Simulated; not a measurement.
# Formation energy and levels of the substitutional impurity Bi_In in In2O3 (R-3c)

Charge states of Bi_In in In2O3 (R-3c), set against the band edges. Model: a cell of 80 host atoms with 1 In taken out and 1 Bi put in.

Method: place-levels on r2SCAN runs: charge-transition levels and formation energies with image-charge correction and potential alignment at the atomic sites; PAW set soft_1.

The experiments to compare with:

“Fabrication and performance enhancement of an In2O3/BiVO4 heterojunction for N-butanol gas sensing applications” (2024, pmc:11650617) reports for In2O3, rhombohedral (corundum-type), from the matched diffraction card and hexagonal indexing, by UV-visible absorption, Tauc-type extrapolation (hydrothermally grown microspheres, annealed at 400 C): band gap (optical gap from linear extrapolation of the absorption edge) 3.08 eV [Tauc-type extrapolation of powder absorption edge; transition type (direct or indirect) …].

This is a report of a sequence of runs, with most program output left out.

## 1. Set-up

The cell holds 80 atoms: 31 In, 1 Bi and 48 O. Cell: a = 11.607 Å, b = 11.607 Å, c = 11.607 Å, α = 56.7°, β = 56.7°, γ = 56.7°. It derives from In2O3 (space group R-3c). Nearest the centre at fractional (0.429, 0.429, 0.429): Bi2 at 0.00 Å, O50 at 2.13 Å, O28 at 2.13 Å, O19 at 2.13 Å, O27 at 2.26 Å, O16 at 2.26 Å, O45 at 2.26 Å, In1 at 3.12 Å.

Screening for the image-charge correction: ε∞ = (5.22, 5.22, 4.98), ε0 = (12.14, 12.14, 15.15), computed on the host (DFPT, PBEsol, on the r2SCAN cell), and a cell off the functional's own equilibrium shifts the ionic part.

The cell's shortest repeat is 11.0 Å.

## 2. The runs of each charge state

Levels follow from differences of total energies between charge states, each relaxed by itself.

Random displacements of about 0.05 Å break the site symmetry at the start, so that the relaxation can reach a distorted minimum if there is one. Forces are taken at one point at (¼, ¼, ¼). The cell holds 1 electron more than the neutral one, with a uniform background that keeps it neutral on the whole. The electron count is odd, so at least one spin is unpaired; this run locks the moment at 1 μB.

The sampling was tested on the host first: at the k-points planned (1x1x1 shifted 0.25 0.25 0.25) its energy lies 0.006 eV an atom from the dense-mesh value, under the bound of 0.02 eV set for this test; that bounds the host's error, not the defect's.

One state's input; the others differ in charge, spin, start and seed, and in occupations where the table says so.

qm1_M1.relax/input.yaml reads:

```yaml
crystal:
  lattice:
    - [5.50869548, 3.18044685, 9.70899349]
    - [-5.50869548, 3.18044685, 9.70899349]
    - [0.0, -6.36089361, 9.70899352]
  atoms:
    - { symbol: In, position: [0.32146711, 0.32146711, 0.32146711] }
    - { symbol: Bi, position: [0.42853289, 0.42853289, 0.42853289] }
[... 8 atom lines left out ...]
    - { symbol: In, position: [0.32146711, 0.32146711, 0.82146711] }
[... 4 atom lines left out ...]
    - { symbol: O, position: [0.375, 0.22670556, 0.52329444] }
[... 1 atom line left out ...]
    - { symbol: O, position: [0.47670556, 0.125, 0.77329444] }
    - { symbol: O, position: [0.27329444, 0.47670556, 0.625] }
[... 1 atom line left out ...]
    - { symbol: In, position: [0.32146711, 0.82146711, 0.32146711] }
[... 5 atom lines left out ...]
    - { symbol: O, position: [0.22670556, 0.52329444, 0.375] }
    - { symbol: O, position: [0.47670556, 0.625, 0.27329444] }
[... 1 atom line left out ...]
    - { symbol: O, position: [0.125, 0.77329444, 0.47670556] }
[... 3 atom lines left out ...]
    - { symbol: In, position: [0.07146711, 0.57146711, 0.57146711] }
[... 1 atom line left out ...]
    - { symbol: O, position: [0.375, 0.72670556, 0.52329444] }
[... 4 atom lines left out ...]
    - { symbol: In, position: [0.82146711, 0.32146711, 0.32146711] }
[... 3 atom lines left out ...]
    - { symbol: O, position: [0.52329444, 0.375, 0.22670556] }
[... 3 atom lines left out ...]
    - { symbol: O, position: [0.77329444, 0.47670556, 0.125] }
    - { symbol: O, position: [0.625, 0.27329444, 0.47670556] }
[... 3 atom lines left out ...]
    - { symbol: In, position: [0.57146711, 0.07146711, 0.57146711] }
    - { symbol: O, position: [0.52329444, 0.375, 0.72670556] }
[... 8 atom lines left out ...]
    - { symbol: In, position: [0.57146711, 0.57146711, 0.07146711] }
[... 2 atom lines left out ...]
    - { symbol: O, position: [0.72670556, 0.52329444, 0.375] }
[... 12 atom lines left out ...]
    - { symbol: O, position: [0.625, 0.77329444, 0.97670556] }
  host:
    repeats: [2, 2, 2]
    atoms:
      - { symbol: In, position: [0.64293421, 0.64293421, 0.64293421] }
      - { symbol: In, position: [0.85706579, 0.85706579, 0.85706579] }
      # ... 8 more atoms of the perfect host
total_charge: -1
basis:
  ecutwfc: 500
  xc_grid: 2
hamiltonian:
  xc: r2scan
  pseudopotentials: { kind: paw, paw: { folder: soft_1 } }
kpoints:
  mp_grid: { grid: [1, 1, 1], shift: [0.25, 0.25, 0.25] }
magnetization:
  spin_polarized: true
  initial_magnetization: 1
  spin_locking: { lock_magnetization: hard }
scf:
  occupations: { method: fixed }
  max_iter: 60
output:
  forces: true
  charged_corrections:
    epsilon: [5.22, 5.22, 4.98]
    static_epsilon: [12.14, 12.14, 15.15]
    defect_position: [0.428533, 0.428533, 0.428533]
relax:
  f_tol: 0.02
  max_steps: 80
  random_displacement: { amplitude: 0.05, seed: 1092 }
checkpoint:
  write: "../qm1_M1.relax.run"
  compress: false
  write_wavefunctions: true
  write_every: 100000
```

On the command line:

```console
> dft run input.yaml --threads 4 --pin off --max-ram 15073MiB --backend cpu --events-out ev --progress --plain --runs-dir out
```

Defect states can disperse in a cell of this size, so the energy is taken again at a 2×2×2 shifted mesh, on the relaxed structure.

The run of this state that the levels use, under r2SCAN:

qm1_M1.point/input.yaml reads:

```yaml
crystal:
  checkpoint: "../qm1_M1.relax.run"
  host: checkpoint
total_charge: -1
basis:
  ecutwfc: 500
  xc_grid: 2
hamiltonian:
  xc: r2scan
  pseudopotentials: { kind: paw, paw: { folder: soft_1 } }
kpoints:
  mp_grid: { grid: [2, 2, 2], shift: [0.5, 0.5, 0.5] }
magnetization:
  spin_polarized: true
  initial_magnetization: 1
  spin_locking: { lock_magnetization: hard }
scf:
  occupations: { method: fermi_dirac, width: 0.01 }
  max_iter: 60
output:
  forces: true
  eigenvalues: true
  charged_corrections:
    epsilon: [5.22, 5.22, 4.98]
    static_epsilon: [12.14, 12.14, 15.15]
    defect_position: [0.428533, 0.428533, 0.428533]
  eigenstates: { localisation: true }
  populations: true
  efg: {}
  band_densities: [{ bands: [v1, v1] }, { bands: [c1, c1] }]
  write_density: true
  write_potential: true
  volumetric_format: npy
checkpoint:
  read: "../qm1_M1.relax.run"
  write: "../qm1_M1.point.run"
  compress: false
  write_wavefunctions: false
  write_every: 100000
```

Relaxations under r2SCAN at one point at (¼, ¼, ¼); times on 4 threads of Arm Neoverse V2, shared host:

```csv
charge,moment (μB),occupations,outcome,steps,largest displacement against the far atoms (Å),time
−1,1,fixed,converged,5,0.20,7.5 min
0,0,fixed,converged,5,0.18,3.3 min
+1,1,fixed,converged,5,0.09,7.7 min
```

Single points under r2SCAN at a 2×2×2 shifted mesh; times on 4 threads of Arm Neoverse V2, shared host:

```csv
charge,moment (μB),occupations,outcome,time
−1,1,fermi-dirac,converged,9.1 min
0,0,fermi-dirac,converged,3.8 min
+1,1,fermi-dirac,converged,4.9 min
```

Distances (Å) from Bi2 to the nearest atoms after relaxation with r2SCAN:

```csv
charge,moment (μB),1.,2.,3.,4.,5.,6.
−1,1,O 2.27,O 2.27,O 2.27,O 2.37,O 2.37,O 2.37
0,0,O 2.25,O 2.25,O 2.25,O 2.36,O 2.36,O 2.36
+1,1,O 2.18,O 2.18,O 2.18,O 2.27,O 2.27,O 2.27
```

## 3. place-levels, r2SCAN

A charged cell interacts with its images and the background, and its potential has another zero than the host's. place-levels removes the first by a point-charge model, screened by the static dielectric constant since the ions have relaxed around the charge, and the second by comparing potentials at atoms far from the defect.

The host is a run of the defect-free crystal in the same cutoffs, grids and k-points, so that basis and sampling errors cancel in part in the differences. The host is run in a cell of 10 atoms on a matching mesh. Its band edges are searched through the zone by a band path, so the gap is smaller than, or equal to, that on the mesh. Chemical potentials are energies per atom of In (body-centred tetragonal) and Bi (A7 rhombohedral), run with the same functional and cutoff.

levels.point.yaml reads:

```yaml
host:
  run: host.point.run
states: [qm1_M1.point.run, q0.point.run, qp1_M1.point.run]
geometry_from:
  qm1_M1.point.run: qm1_M1.relax.run
  q0.point.run: q0.relax.run
  qp1_M1.point.run: qp1_M1.relax.run
  host.point.run: host.relax.run
chemical_potentials:
  In:
    energy: -5611.882005
    dataset: <sha256 of the dataset>
  Bi:
    energy: -12413.333252
    dataset: "<sha256 of the dataset>"
epsilon: [5.22, 5.22, 4.98]
static_epsilon: [12.14, 12.14, 15.15]
vertical:
  - { from: qm1_M1.point.run, to: qm1_M1.point_neutral.run }
  - { from: qp1_M1.point.run, to: qp1_M1.point_neutral.run }
```

On the command line:

```console
> dft place-levels levels.point.yaml -- --threads 4 --pin off --max-ram 15073MiB
```

Wall time 0.32 s (4 threads of Arm Neoverse V2, shared host).

Levels between the charges placed, in eV above the valence top:

```csv
,gap (eV),(+1/0),(0/−1)
r2SCAN,1.80,1.28,1.80
```

Corrections by state:

```csv
charge,moment (μB),image terms and alignment (eV),band filling (eV),ε used,"over the lowest of its charge, as the program ranks them, band filling apart (eV)"
+1,1.0,0.272,-,"principal values (12.14, 12.14, 15.15)",0.000
0,0.0,0.000,-,-,0.000
−1,1.0,-0.021,-1.437,"principal values (12.14, 12.14, 15.15)",0.000
```

The charged structures listed were also run neutral, and place-levels reads from each pair, by the potential or the spins, how wide the charge is by which they differ; that can be the carrier of either run.

```csv
charge,rms radius (Å),spread where it is widest against the cell (Å),wide from (Å),reading
+1,2.9,1.69,1.57,wide
−1,7.0,4.07,1.57,wide
```

The neutral runs of these pairs need not share the spin of the lowest neutral state, and very wide values only mean spread over the cell.

From the program's caveats on the states, each cut to its opening words:

- charge +1 (1 μB): it parts from the run at its places by a charge that spreads by about 1.7 Å along one vector (1.6 Å or more is wide), by the spins about the atoms, where the [...]
- charge +1 (1 μB), −1 (1 μB): flagged: stability check not made
- charge −1 (1 μB): how wide its charge is, is not read beside other atoms or cores, and a band state would take no correction
- charge −1 (1 μB): a band-filling correction moves a carrier to the host's band edge, which changes its energy by -1.437 eV
- charge −1 (1 μB): its alignment with the host at atomic sites is doubtful: the mean over the far sites moves by -0.0546 eV from their farther parts to their nearer, more than [...]
- charge −1 (1 μB): its moments are held at its close (magnetization.spin_locking), by a field of 0.383 eV a Bohr magneton, and its energy and levels are of the state that this [...]

The host's formation energy from the elements is -1.822 eV per atom; it sets how far the chemical potentials can move.

Limit set by the element alone; other compounds of these elements are not counted. Chemical potentials from the elements' reference states: In 0.00 eV, O -3.04 eV, Bi 0.00 eV. Formation energy by charge state (In-rich; gap 1.80 eV):

```csv
charge,at valence top (eV),at conduction bottom (eV),correction included (eV)
+1,0.71,2.51,0.27
0,1.99,1.99,0.00
−1,3.79,1.99,-1.46
```

```csv
Fermi level (eV),lowest formation energy (eV)
0.00,0.71
0.16,0.88
0.33,1.04
0.49,1.20
0.65,1.37
0.82,1.53
0.98,1.70
1.15,1.86
1.31,1.99
1.47,1.99
1.64,1.99
1.80,1.99
```

Limit set by the element alone; other compounds of these elements are not counted. Chemical potentials from the elements' reference states: O 0.00 eV, In -4.56 eV, Bi 0.00 eV. Formation energy by charge state (O-rich; gap 1.80 eV):

```csv
charge,at valence top (eV),at conduction bottom (eV),correction included (eV)
+1,-3.84,-2.04,0.27
0,-2.56,-2.56,0.00
−1,-0.76,-2.56,-1.46
```

```tsv
Fermi level (eV)	lowest formation energy (eV)
0.00	-3.84
0.16	-3.68
0.33	-3.52
0.49	-3.35
0.65	-3.19
0.82	-3.03
0.98	-2.86
1.15	-2.70
1.31	-2.56
1.47	-2.56
1.64	-2.56
1.80	-2.56
```

## 4. The same at the relaxations' own k-points

The relaxations' own energies give the levels at their sampling, for comparison.

levels.relax_mesh.yaml reads:

```yaml
host:
  run: host.relax.run
states: [qm1_M1.relax.run, q0.relax.run, qp1_M1.relax.run]
chemical_potentials:
  In:
    energy: -5611.882005
    dataset: <sha256 of the dataset>
  Bi:
    energy: -12413.333252
    dataset: "<sha256 of the dataset>"
```

On the command line:

```console
> dft place-levels levels.relax_mesh.yaml -- --threads 4 --pin off --max-ram 15073MiB
```

Elapsed: 0.11 s, on 4 threads.

Levels between neighbouring charges, in eV above the valence top:

```csv
,gap (eV),(+1/0),(0/−1)
"one point at (¼, ¼, ¼)",1.80,1.13,1.82
a 2×2×2 shifted mesh,1.80,1.28,1.80
```

Going from one point at (¼, ¼, ¼) to a 2×2×2 shifted mesh moves the levels that carry no band-filling term by up to 0.15 eV and formation energies against the elements by up to 0.24 eV; band-filling terms, which differ between samplings, are in these energies.

## 5. Results

```yaml
gap_of_the_host: 1.80 eV (r2SCAN)
level_plus_1_over_0: 1.28 eV above the valence top
level_0_minus_1: 1.80 eV above the valence top, at the conduction bottom (3.24 eV above the valence top without the band-filling term)
lowest_of_the_charges_placed_just_above_the_valence_top_0p02_ev: +1
lowest_of_the_charges_placed_just_below_the_conduction_bottom_0p02_ev: 0
lowest_formation_energy_at_mid_gap_of_the_charges_run_in_rich: 1.61 eV
lowest_formation_energy_at_mid_gap_of_the_charges_run_o_rich: -2.94 eV
```

**Reading.** Of the charges placed (−1, 0 and +1), the lowest changes at 1.28 eV (+1/0) above the valence top, in a gap of 1.80 eV. Charges above +1 were not placed, so these runs say nothing of levels that involve them. States placed: +1 at 1 μB; 0 at 0 μB; −1 at 1 μB. Other spin states or structures, where not listed, weren't placed. The program finds carriers beyond a band edge of the host and adds a band-filling term at charge −1 (-1.44 eV); steps to such a charge show no bound level, and a defect level inside a band would be read the same way. Bi is taken at its element; compounds, which aren't counted here, bound the chemical potentials and would shift these formation energies. The lowest formation energy (O-rich) is negative across the gap, so the defect would form by itself: these chemical potentials lie beyond what competing compounds allow, or the host is unstable against it. Going from one point at (¼, ¼, ¼) to a 2×2×2 shifted mesh moves the levels that carry no band-filling term by up to 0.15 eV and formation energies against the elements by up to 0.24 eV; band-filling terms, which differ between samplings, are in these energies. The program doubts the alignment of potentials for at least one state, a sign that the cell is small. What this leaves open: r2SCAN makes the gap too small and tends to spread out bound carriers; where a gas molecule sets a chemical potential or the host's formation energy, its binding is uncorrected; spin–orbit coupling, which can matter with heavy atoms, is left out; force components of up to 0.29 eV/Å remain in a run at the final settings.

Computed beside measured:

| quantity | measured | r2SCAN |
| --- | --- | --- |
| band gap (least gap of the host; the measured gap is an optical one, which needn't be the least gap) (eV) | 3.08 | 1.80 (-1.28 eV) |

Measured values from pmc:11650617 (2024).

How well it matches: The band gap is off by -1.28 eV. Local and semilocal functionals usually give gaps below the measured ones. An optical gap can lie under the band gap by the exciton's binding. Spin-orbit coupling, left out here, can change the gap with such heavy elements. Zero-point and thermal motion shift the measured gap.

[Logs are printed without paths, hosts, clocks, repeated set-up lines and the standing remarks that a program may print on its own settings, such as how far it seeks lower states.]

[Hosts, paths, dates, database ids (printed as entryN), source tags and the programs' standing remarks are cut or masked in the printed files.]

[Where a table of states has a column of steps, it counts the stored structures, which are thinned; the runs took as many ionic steps or more.]

[A defect's name tells the site on which it was built; relaxed atoms can leave that site.]

[For some hosts the program warned that the k-mesh of the response run may be too coarse for force constants and the static dielectric constant; such warnings are not shown here.]
